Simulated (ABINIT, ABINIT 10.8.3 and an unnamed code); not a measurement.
**Excitons of PbBrCl (P4/nmm): kernels and approximations**

Aim: the absorption spectrum of PbBrCl (P4/nmm) with electron-hole interaction, and what each part of the kernel does.

Method: LDA and many-body steps on it, plane waves, in ABINIT 10.8.3 and the unnamed code.

### Step 1. The starting structure

Symmetry: P4/nmm, No. 129, tetragonal system. The conventional cell has a = 4.703 Å, b = 4.703 Å, c = 7.902 Å, α = 90.00°, β = 90.00°, γ = 90.00°. Nearest to Pb lie 4 Cl at 2.99 Å and 5 Br at 3.18 to 3.48 Å. Nearest to Br lie 5 Pb at 3.18 to 3.48 Å. Nearest to Cl lie 4 Pb at 2.99 Å. Farther neighbours and most contacts between anions are not listed.

The cell and positions are those that the Materials Project relaxed with its own functionals (PBE, PBE+U or r2SCAN), kept fixed. Spin-orbit coupling is left out unless a step names it.

### Step 2. Empty states on the mesh, 2×2×1 mesh, 123 bands

This step: ABINIT 10.8.3; DFT, LDA, plane waves, norm-conserving pseudopotentials.

The sums over transitions need many empty states on a uniform mesh; this step solves for them.

The input, run.abi:

```
acell 3*1.0 Angstrom
rprim 
  4.703055000000 0.000000000000 0.000000000000
  0.000000000000 4.703055000000 0.000000000000
  0.000000000000 0.000000000000 7.902407000000
ntypat 3
znucl 82 35 17
natom 6
typat 1 1 2 2 3 3
xred 
  0.500000000000 0.000000000000 0.766938000000
  0.000000000000 0.500000000000 0.233062000000
  0.000000000000 0.500000000000 0.635174000000
  0.500000000000 0.000000000000 0.364826000000
  0.000000000000 0.000000000000 0.000000000000
  0.500000000000 0.500000000000 0.000000000000
pp_dirpath "pseudos"
pseudos "Pb.upf, Br.upf, Cl.upf"
ecut 24
ngkpt 2 2 1
nshiftk 1
shiftk 0 0 0
kptopt 1
chksymbreak 0
iscf -2
irdden 1
istwfk *1
nband 123
nbdbuf 10
tolwfr 1e-09
nstep 60
prtvol 0
indata_prefix "in"
outdata_prefix "out"
tmpdata_prefix "tmp"
```

Command:

```console
OMP_NUM_THREADS=1 mpirun -n 4 abinit run.abi > log
```

Numbers of over 12 decimals in the logs are rounded to 6 here.

The program printed:

```text
.Version 10.8.3 of ABINIT. v10.8.2 released Aug 2026.

 Symmetries : space group P4/n m m (#129); Bravais tP (primitive tetrag.)
[... echo of the input left out ...]
== DATASET  1 ==================================================================
-   mpi_nproc: 4, omp_nthreads: 1 (-1 if OMP is not activated)
-    --> not optimal distribution: autoparal keyword recommended in input file <--

--- !DatasetInfo
iteration_state: {dtset: 1, }
dimensions: {natom: 6, nkpt: 3, mband: 123, nsppol: 1, nspinor: 1, nspden: 1, mpw: 6652, }
cutoff_energies: {ecut:  24.0, pawecutdg:  -1.0, }
[...]
1.16376    1.16376    1.17873    1.17873    1.18505    1.18619    1.19279    1.22403
   1.23468    1.23861    1.24867    1.24973    1.25303    1.25470    1.25470    1.26331
   1.26331    1.30021    1.31944
 prteigrs : prtvol=0 or 1, do not print more k-points.

== END DATASET(S) ==============================================================
================================================================================

 -outvars: echo values of variables after computation  --------
            nband         123
             nkpt           3
          spgroup         129
 [... the other variables as echoed above ...]

 Calculation completed.
```

The job ended after 29 s (4 MPI ranks of Arm Neoverse V2, shared host; peak memory 0.35 GiB).

This step gave:

```yaml
gap: 3.633 eV
k_of_the_valence_top: 0.5, 0.5, 0
k_of_the_conduction_bottom: 0.5, 0, 0
least_direct_gap: 3.742 eV
k_points_computed: 3
lowest_point_of_the_top_converged_band_above_the_valence_top: 32.44 eV
```

On this mesh the gap is 3.633 eV.

The density comes from a self-consistent run that is not shown.

### Step 3. Screening, 2×2×1 mesh, 113 bands, screening to 98 eV

The RPA dielectric matrix is built and inverted for each q.

This step: RPA screening on LDA, plane waves, norm-conserving pseudopotentials.

run.abi: that of step 2 with these lines changed.

```diff
@@ -24,10 +24,11 @@
 chksymbreak 0
-iscf -2
-irdden 1
 istwfk *1
-nband 123
-nbdbuf 10
-tolwfr 1e-09
-nstep 60
-prtvol 0
+occopt 1
+irdwfk 1
+optdriver 3
+nband 113
+ecuteps 3.6
+inclvkb 2
+awtr 1
+symchi 1
 indata_prefix "in"
```

The program printed:

```text
.Version 10.8.3 of ABINIT. v10.8.2 released Aug 2026.

 Symmetries : space group P4/n m m (#129); Bravais tP (primitive tetrag.)
[... echo of the input left out ...]
== DATASET  1 ==================================================================
-   mpi_nproc: 4, omp_nthreads: 1 (-1 if OMP is not activated)

--- !DatasetInfo
iteration_state: {dtset: 1, }
dimensions: {natom: 6, nkpt: 3, mband: 113, nsppol: 1, nspinor: 1, nspden: 1, mpw: 6652, }
cutoff_energies: {ecut:  24.0, pawecutdg:  -1.0, }
[...]
--------------------------------------------------------------------------------
[... chi0 elements left out ...]
 For q-point:  0.000010 0.000020 0.000030
  dielectric constant =   5.9114
  dielectric constant without local fields =   6.8791

  Average fulfillment of the sum rule on Im[epsilon] for q-point    1 :     60.51  [%]
[... wings left out ...]
  q-point number  2        q = ( 0.500000, 0.000000, 0.000000) [r.l.u.]
--------------------------------------------------------------------------------
[... chi0 elements left out ...]
  Average fulfillment of the sum rule on Im[epsilon] for q-point    2 :     66.01  [%]

 [... 1 further q-points ...]
```

Run time: 16 s. Hardware: 4 MPI ranks; peak memory 0.9 GiB; 65 s of CPU time.

This step gave:

* ε∞ with local fields, on this mesh, along the program's q direction: 5.911
* the same without local fields: 6.879
* plasma frequency: 21.02 eV
* plane waves in the screening matrix: 385

Local fields lower ε∞ by 14 %. On a Γ-centred mesh this coarse the value itself is usually too large, while a short band sum pulls it down.

### Step 4. Self-energy, 2×2×1 mesh, 113 bands, screening to 98 eV

The self-energy is evaluated for the states that the input lists, and the levels follow from it, in one-shot runs by the linearised quasiparticle equation.

This step: G0W0 on LDA, plane waves, norm-conserving pseudopotentials.

run.abi: that of step 3 with these lines changed.

```diff
@@ -27,8 +27,19 @@
 irdwfk 1
-optdriver 3
+optdriver 4
 nband 113
+gwcalctyp 0
+ecutsigx 24
+symsigma 1
+nkptgw 3
+kptgw 
+  0.5000000000 0.5000000000 0.0000000000
+  0.5000000000 0.0000000000 0.0000000000
+  0.0000000000 0.0000000000 0.0000000000
+bdgw 
+  27 30
+  27 30
+  26 31
 ecuteps 3.6
-inclvkb 2
-awtr 1
-symchi 1
+irdscr 1
+ppmodel 1
 indata_prefix "in"
```

The program printed:

```text
.Version 10.8.3 of ABINIT. v10.8.2 released Aug 2026.

 Symmetries : space group P4/n m m (#129); Bravais tP (primitive tetrag.)
[... echo of the input left out ...]
== DATASET  1 ==================================================================
-   mpi_nproc: 4, omp_nthreads: 1 (-1 if OMP is not activated)

--- !DatasetInfo
iteration_state: {dtset: 1, }
dimensions: {natom: 6, nkpt: 3, mband: 113, nsppol: 1, nspinor: 1, nspden: 1, mpw: 6652, }
cutoff_energies: {ecut:  24.0, pawecutdg:  -1.0, }
[...]
Minimum direct gap =   4.8507 [eV], located at k-point      :   0.5000  0.0000  0.0000
   Fundamental gap    =   4.7075 [eV], Top of valence bands at :   0.5000  0.5000  0.0000
                                       Bottom of conduction at :   0.5000  0.0000  0.0000

== END DATASET(S) ==============================================================
================================================================================

 -outvars: echo values of variables after computation  --------
           etotal      0.0000000000E+00
            nband         113
             nkpt           3
          spgroup         129
 [... the other variables as echoed above ...]

 Calculation completed.
```

Run time: 11 s. Hardware: 4 MPI ranks; peak memory 0.74 GiB; 43 s of CPU time.

Numbers from this step:

| Property | Result |
| --- | --- |
| G0W0 gap on the points computed | 4.708 eV |
| starting gap on the mesh | 3.633 eV |
| k of the valence top | 0.5, 0.5, 0 |
| k of the conduction bottom | 0.5, 0, 0 |
| least direct G0W0 gap on the computed points | 4.851 eV |

The gap on the mesh goes from 3.63 eV to 4.71 eV, a correction of +1.08 eV.

The gap opens by 1.075 eV; the next steps shift the empty bands rigidly by 1.075 eV.

### Step 5. Excitons

Optical absorption needs the electron-hole interaction, solved here in a basis of vertical transitions on the mesh.

This step: Bethe-Salpeter equation on LDA with a scissors shift, plane waves, norm-conserving pseudopotentials.

run.abi: that of step 4 with these lines changed.

```diff
@@ -27,19 +27,17 @@
 irdwfk 1
-optdriver 4
-nband 113
-gwcalctyp 0
-ecutsigx 24
-symsigma 1
-nkptgw 3
-kptgw 
-  0.5000000000 0.5000000000 0.0000000000
-  0.5000000000 0.0000000000 0.0000000000
-  0.0000000000 0.0000000000 0.0000000000
-bdgw 
-  27 30
-  27 30
-  26 31
+optdriver 99
+bs_calctype 1
+mbpt_sciss 1.075 eV
+bs_loband 17
+nband 36
+bs_exchange_term 1
+bs_coulomb_term 11
+bs_coupling 0
+bs_algorithm 1
+bs_freq_mesh 0 11 0.1 eV
+zcut 0.15 eV
 ecuteps 3.6
+ecutwfn 12
+inclvkb 2
 irdscr 1
-ppmodel 1
 indata_prefix "in"
```

The program printed:

```text
.Version 10.8.3 of ABINIT. v10.8.2 released Aug 2026.

 Symmetries : space group P4/n m m (#129); Bravais tP (primitive tetrag.)
[... echo of the input left out ...]
== DATASET  1 ==================================================================
-   mpi_nproc: 4, omp_nthreads: 1 (-1 if OMP is not activated)

--- !DatasetInfo
iteration_state: {dtset: 1, }
dimensions: {natom: 6, nkpt: 3, mband: 36, nsppol: 1, nspinor: 1, nspden: 1, mpw: 2346, }
cutoff_energies: {ecut:  12.0, pawecutdg:  -1.0, }
electrons: {nelect:   5.60000000E+01, charge:   0.00000000E+00, occopt:   1.00000000E+00, tsmear:   1.00000000E-02, }

 Exciton: Calculation of dielectric properties by solving the Bethe-Salpeter equation
 in frequency domain and reciprocal space on a transitions basis set.
 Based on a program developed by L. Reining, V. Olevano, F. Sottile,
 S. Albrecht, and G. Onida. Incorporated in ABINIT by M. Giantomassi.

.Using double precision arithmetic ; gwpc =  8

[... cell and pseudopotentials left out ...]
--------------------------------------------------------------------------------

 ==== K-mesh for the wavefunctions ====
 Number of points in the irreducible wedge :     3
[... list of points left out ...]
 Together with 16 symmetry operations and time-reversal symmetry
 yields     4 points in the full Brillouin Zone.

 ==== Q-mesh for the screening function ====
 Number of points in the irreducible wedge :     3
[... list of points left out ...]
 Together with 16 symmetry operations and time-reversal symmetry
 yields     4 points in the full Brillouin Zone.

 vcoul_init : cutoff-mode = AUXILIARY_FUNCTION
 q-points for optical limit:   1
     1)      0.000010    0.000020    0.000030
 setmesh: FFT mesh size selected  =    24x   24x   36
          total number of points  =        20736

 ==== Fundamental parameters for the solution of the Bethe-Salpeter equation: ====
 Algorithm: Direct diagonalization.
 Dimension of the v, W matrices,  npweps  = 385
 Cutoff for the wavefunctions,    npwwfn  = 2327
 Number of k-points in the IBZ,   nkibz   = 3
 Highest empty band included,     nband   = 36
 === Spin UP ===
 Number of resonant transitions          384
 Lowest occupied state                   17
 Highest occupied state                  28
 Lowest unoccupied state                 29
 Highest unoccupied state                36
 Minimum frequency [eV]           Emin    =   0.00
 Maximum frequency [eV]           Emax    =  11.00
 Frequency step [eV]              dE      =   0.10
 Lorentzian broadening [eV]       eta     =   0.15
 RPA L0 with KS energies and KS wavefunctions
 Scissors operator energy [eV] =          1.07
 Local fields effects (v term) included
 Excitonic effects (W term) included
 Full W_GG' included
 W is read from an external SCR file
 Resonant-only calculation (Hermitian case)

 Calculating epsilon_Macro(q-->0,w), along the following directions:
 q = (  1.414487  0.000000  0.000000) [r.l.u.]
 q = (  0.000000  1.414487  0.000000) [r.l.u.]
 q = (  0.000000  0.000000  2.376722) [r.l.u.]
 q = (  1.414487  0.000000  0.000000) [r.l.u.]
 q = (  0.000000  1.414487  0.000000) [r.l.u.]
 q = (  0.000000  0.000000  2.376722) [r.l.u.]
 Number of electrons calculated from density =   55.8419; Expected =   56.0000
 average of density, n =  0.047342
 r_s =    1.7148
 omega_plasma =   20.9883 [eV]

. Writing resonant excitonic Hamiltonian on file out_BSR; file size=   0.00 [Gb].
 Direct diagonalization of the resonant excitonic Hamiltonian, Matrix size= 384
. Using LAPACK sequential version.
 Excitonic eigenvalues in eV up to n=   32
   4.10805   4.10984   4.12999   4.13118   4.13990   4.15025   4.17330   4.18132
   4.24046   4.26158   4.30470   4.30503   4.32316   4.32337   4.32670   4.35427
   4.36914   4.37167   4.37986   4.38168   4.46641   4.46723   4.46981   4.47050
   4.48154   4.50319   4.52433   4.53170   4.53583   4.53828   4.53941   4.55305

 First excitonic eigenvalue=    4.11 [eV]
 Last  excitonic eigenvalue=   12.65 [eV]

 GW  direct gap       4.82  0.00 [eV]
 EXC direct gap       4.11  0.00 [eV]
 EXC binding energy   0.71  0.00 [eV]

 Excitonic eigenvalues up to the GW energy gap [eV]
  1 (  4.11  0.00)
  2 (  4.11  0.00)
  3 (  4.13  0.00)
  4 (  4.13  0.00)
  5 (  4.14  0.00)
  6 (  4.15  0.00)
[...]
58 (  4.80  0.00)
 59 (  4.81  0.00)
 60 (  4.82  0.00)

 Macroscopic dielectric function:
 omega [eV] <KS_RPA_nlf>  <GW_RPA_nlf>  <BSE>
   0.0000   5.8246   0.0000   4.9319   0.0000   5.7051   0.0000
   0.1000   5.8269   0.0068   4.9331   0.0036   5.7071   0.0062
   0.2000   5.8336   0.0136   4.9366   0.0071   5.7133   0.0125
   0.3000   5.8449   0.0204   4.9425   0.0107   5.7237   0.0188
   0.4000   5.8608   0.0275   4.9509   0.0143   5.7383   0.0253
   0.5000   5.8813   0.0346   4.9616   0.0180   5.7573   0.0318
   0.6000   5.9068   0.0420   4.9749   0.0218   5.7807   0.0386
   0.7000   5.9372   0.0497   4.9906   0.0257   5.8086   0.0456
   0.8000   5.9728   0.0577   5.0090   0.0296   5.8413   0.0529
   0.9000   6.0138   0.0661   5.0300   0.0337   5.8789   0.0605

 Writing KS-RPA macroscopic dielectric function without local fields to file: out_RPA_NLF_MDF
 Writing GW-RPA macroscopic dielectric function without local fields to file: out_GW_NLF_MDF
 Writing EXC Macroscopic dielectric function to file: out_EXC_MDF

== END DATASET(S) ==============================================================
================================================================================

 -outvars: echo values of variables after computation  --------
           etotal      0.0000000000E+00
            nband          36
             nkpt           3
          spgroup         129
 [... the other variables as echoed above ...]

 Calculation completed.
```

The job ended after 10 s (4 MPI ranks; peak memory 0.44 GiB).

Numbers from this step:

| Item | Value |
| --- | --- |
| direct gap of the transition levels | 4.817 eV |
| transitions in the window | 384 |
| first strong exciton (over a fiftieth of the strongest listed) | 4.130 eV |
| lowest state | 4.108 eV |
| binding of the lowest state below the direct gap | 0.7093 eV |
| Coulomb term of one mesh cell | 0.7794 eV |

The binding is 0.91 times the screened Coulomb term of one mesh cell (0.78 eV), so it is not shown settled.

The lowest state lies at 4.108 eV, 0.709 eV under the direct gap.

Lines within 3 meV are set at the lowest of them, and the highest group, which the list may cut short, is left out. Exciton lines, with heights relative to the strongest:

```tsv
position (eV)	lines merged	oscillator strength, relative
4.108	2	0.4
4.130	2	49
4.140	1	0.3
4.150	1	7.8
4.173	1	0.0
4.181	1	0.7
4.240	1	0.0
4.262	1	0.0
4.305	2	100
4.323	2	0.0
4.327	1	0.1
```

The ε₂ has structure finer than the step of the table below, so its rows give means over 0.25 eV, whole bins alone (the curve runs from 0 to 10.9 eV). Peaks (eV: height): BSE 4.700: 25.6; no electron-hole interaction 5.300: 25.9, 6.300: 11.6; Kohn-Sham, no shift 4.300: 25.9, 5.200: 11.7.

Mean over the three Cartesian directions of q; broadening 0.15 eV; transition window only. Limits: finite bands, cutoff and mesh; exchange with frozen shells missing; no spin-orbit coupling; coarse k mesh; exciton not shown settled in the k mesh. Table of ε₂ by photon energy; means over each step:

```tsv
photon energy (eV)	BSE	no electron-hole interaction	Kohn-Sham, no shift
0.25	0.0157	0.00892	0.0170
0.50	0.0319	0.0181	0.0347
0.75	0.0493	0.0277	0.0538
1.00	0.0687	0.0380	0.0752
1.25	0.0910	0.0493	0.100
1.50	0.117	0.0621	0.130
1.75	0.150	0.0768	0.167
2.00	0.191	0.0941	0.216
2.25	0.246	0.115	0.282
2.50	0.321	0.141	0.376
2.75	0.431	0.173	0.521
3.00	0.604	0.216	0.767
3.25	0.900	0.274	1.26
3.50	1.50	0.357	2.62
3.75	3.12	0.482	6.26
4.00	9.49	0.689	15.0
4.25	19.9	1.08	24.2
4.50	22.1	2.04	19.2
4.75	23.1	4.92	11.5
5.00	13.2	11.5	8.50
5.25	6.44	22.9	10.4
5.50	6.62	21.3	7.58
5.75	6.02	14.0	4.69
6.00	3.51	8.23	2.90
6.25	1.90	10.4	2.09
6.50	1.25	8.50	1.60
6.75	1.16	5.52	2.19
7.00	1.20	3.27	2.45
7.25	1.64	2.35	2.57
7.50	1.51	1.63	2.23
7.75	1.92	2.00	1.19
8.00	1.35	2.40	0.913
8.25	0.979	2.51	0.831
8.50	0.822	2.52	0.801
8.75	0.723	1.42	2.00
9.00	1.26	0.933	3.16
9.25	2.55	0.901	1.97
9.50	2.25	0.732	0.952
9.75	1.66	1.45	0.389
10.00	0.901	3.18	0.260
10.25	0.394	2.30	0.282
10.50	0.372	1.27	0.610
10.75	0.665	0.485	0.796
```

### Step 6. Triplet (no exchange term)

run.abi: that of step 5 with these lines changed.

```diff
@@ -31,4 +31,4 @@
 bs_loband 17
-nband 36
-bs_exchange_term 1
+nband 35
+bs_exchange_term 0
 bs_coulomb_term 11
@@ -36,3 +36,3 @@
 bs_algorithm 1
-bs_freq_mesh 0 11 0.1 eV
+bs_freq_mesh 0 9 0.05 eV
 zcut 0.15 eV
```

The program printed:

```text
.Version 10.8.3 of ABINIT. v10.8.2 released Aug 2026.

 Symmetries : space group P4/n m m (#129); Bravais tP (primitive tetrag.)
[... echo of the input left out ...]
== DATASET  1 ==================================================================
-   mpi_nproc: 4, omp_nthreads: 1 (-1 if OMP is not activated)

--- !DatasetInfo
iteration_state: {dtset: 1, }
dimensions: {natom: 6, nkpt: 3, mband: 35, nsppol: 1, nspinor: 1, nspden: 1, mpw: 2346, }
cutoff_energies: {ecut:  12.0, pawecutdg:  -1.0, }
electrons: {nelect:   5.60000000E+01, charge:   0.00000000E+00, occopt:   1.00000000E+00, tsmear:   1.00000000E-02, }

 Exciton: Calculation of dielectric properties by solving the Bethe-Salpeter equation
 in frequency domain and reciprocal space on a transitions basis set.
 Based on a program developed by L. Reining, V. Olevano, F. Sottile,
 S. Albrecht, and G. Onida. Incorporated in ABINIT by M. Giantomassi.

.Using double precision arithmetic ; gwpc =  8

[... cell and pseudopotentials left out ...]
--------------------------------------------------------------------------------

 ==== K-mesh for the wavefunctions ====
 Number of points in the irreducible wedge :     3
[... list of points left out ...]
 Together with 16 symmetry operations and time-reversal symmetry
 yields     4 points in the full Brillouin Zone.

 ==== Q-mesh for the screening function ====
 Number of points in the irreducible wedge :     3
[... list of points left out ...]
 Together with 16 symmetry operations and time-reversal symmetry
 yields     4 points in the full Brillouin Zone.

 vcoul_init : cutoff-mode = AUXILIARY_FUNCTION
 q-points for optical limit:   1
     1)      0.000010    0.000020    0.000030
 setmesh: FFT mesh size selected  =    24x   24x   36
[...]
average of density, n =  0.047342
 r_s =    1.7148
 omega_plasma =   20.9883 [eV]

. Writing resonant excitonic Hamiltonian on file out_BSR; file size=   0.00 [Gb].
 Direct diagonalization of the resonant excitonic Hamiltonian, Matrix size= 336
. Using LAPACK sequential version.
 Excitonic eigenvalues in eV up to n=   32
   3.98379   3.98588   3.98854   3.98876   4.02509   4.02737   4.16067   4.16351
   4.20591   4.21241   4.21448   4.21582   4.21785   4.21816   4.30644   4.31129
   4.31625   4.32082   4.32208   4.33191   4.34446   4.36995   4.40974   4.41079
   4.41196   4.41258   4.42985   4.43684   4.47325   4.47894   4.47945   4.48650

 First excitonic eigenvalue=    3.98 [eV]
 Last  excitonic eigenvalue=   12.19 [eV]

 GW  direct gap       4.82  0.00 [eV]
 EXC direct gap       3.98  0.00 [eV]
 EXC binding energy   0.83  0.00 [eV]

 Excitonic eigenvalues up to the GW energy gap [eV]
  1 (  3.98  0.00)
  2 (  3.99  0.00)
  3 (  3.99  0.00)
[...]
67 (  4.80  0.00)
 68 (  4.82  0.00)

 Macroscopic dielectric function:
 omega [eV] <KS_RPA_nlf>  <GW_RPA_nlf>  <BSE>
   0.0000   5.7170   0.0000   4.8355   0.0000   5.8278   0.0000
   0.0500   5.7176   0.0034   4.8357   0.0018   5.8284   0.0035
   0.1000   5.7193   0.0067   4.8366   0.0035   5.8302   0.0071
[...]
0.4000   5.7530   0.0273   4.8543   0.0142   5.8656   0.0287
   0.4500   5.7626   0.0309   4.8593   0.0161   5.8757   0.0324

 Writing KS-RPA macroscopic dielectric function without local fields to file: out_RPA_NLF_MDF
 Writing GW-RPA macroscopic dielectric function without local fields to file: out_GW_NLF_MDF
 Writing EXC Macroscopic dielectric function to file: out_EXC_MDF

== END DATASET(S) ==============================================================
================================================================================

 -outvars: echo values of variables after computation  --------
           etotal      0.0000000000E+00
            nband          35
             nkpt           3
          spgroup         129
 [... the other variables as echoed above ...]

 Calculation completed.
```

Elapsed: 8.8 s, on 4 MPI ranks; peak memory 0.42 GiB.

The lowest triplet lies at 3.984 eV; without spin-orbit coupling triplets are dark, so no spectrum is read.

[end of part 1 of 3]

[Paths, hosts, dates, memory and timing lines, banners, echoed tables and standing remarks are left out of the program output.]

[Logs are printed without paths, hosts, clocks, repeated set-up lines and the standing remarks that a program may print on its own settings, such as how far it seeks lower states.]

[Runs of the session that timed out or met a known fault of the program may be left out.]

[Hosts, paths, dates, database ids (printed as entryN), source tags and the programs' standing remarks are cut or masked in the printed files.]

[G0W0 gaps are taken among the corrected bands and points alone; a level outside them can change the order at an edge.]

[Where the unnamed code stands beside ABINIT at settings called matched, ABINIT's density can come from a denser mesh and the files from another edition; pairs whose starting gaps differed by over 0.03 eV were left out, so agreement reads better than it is.]
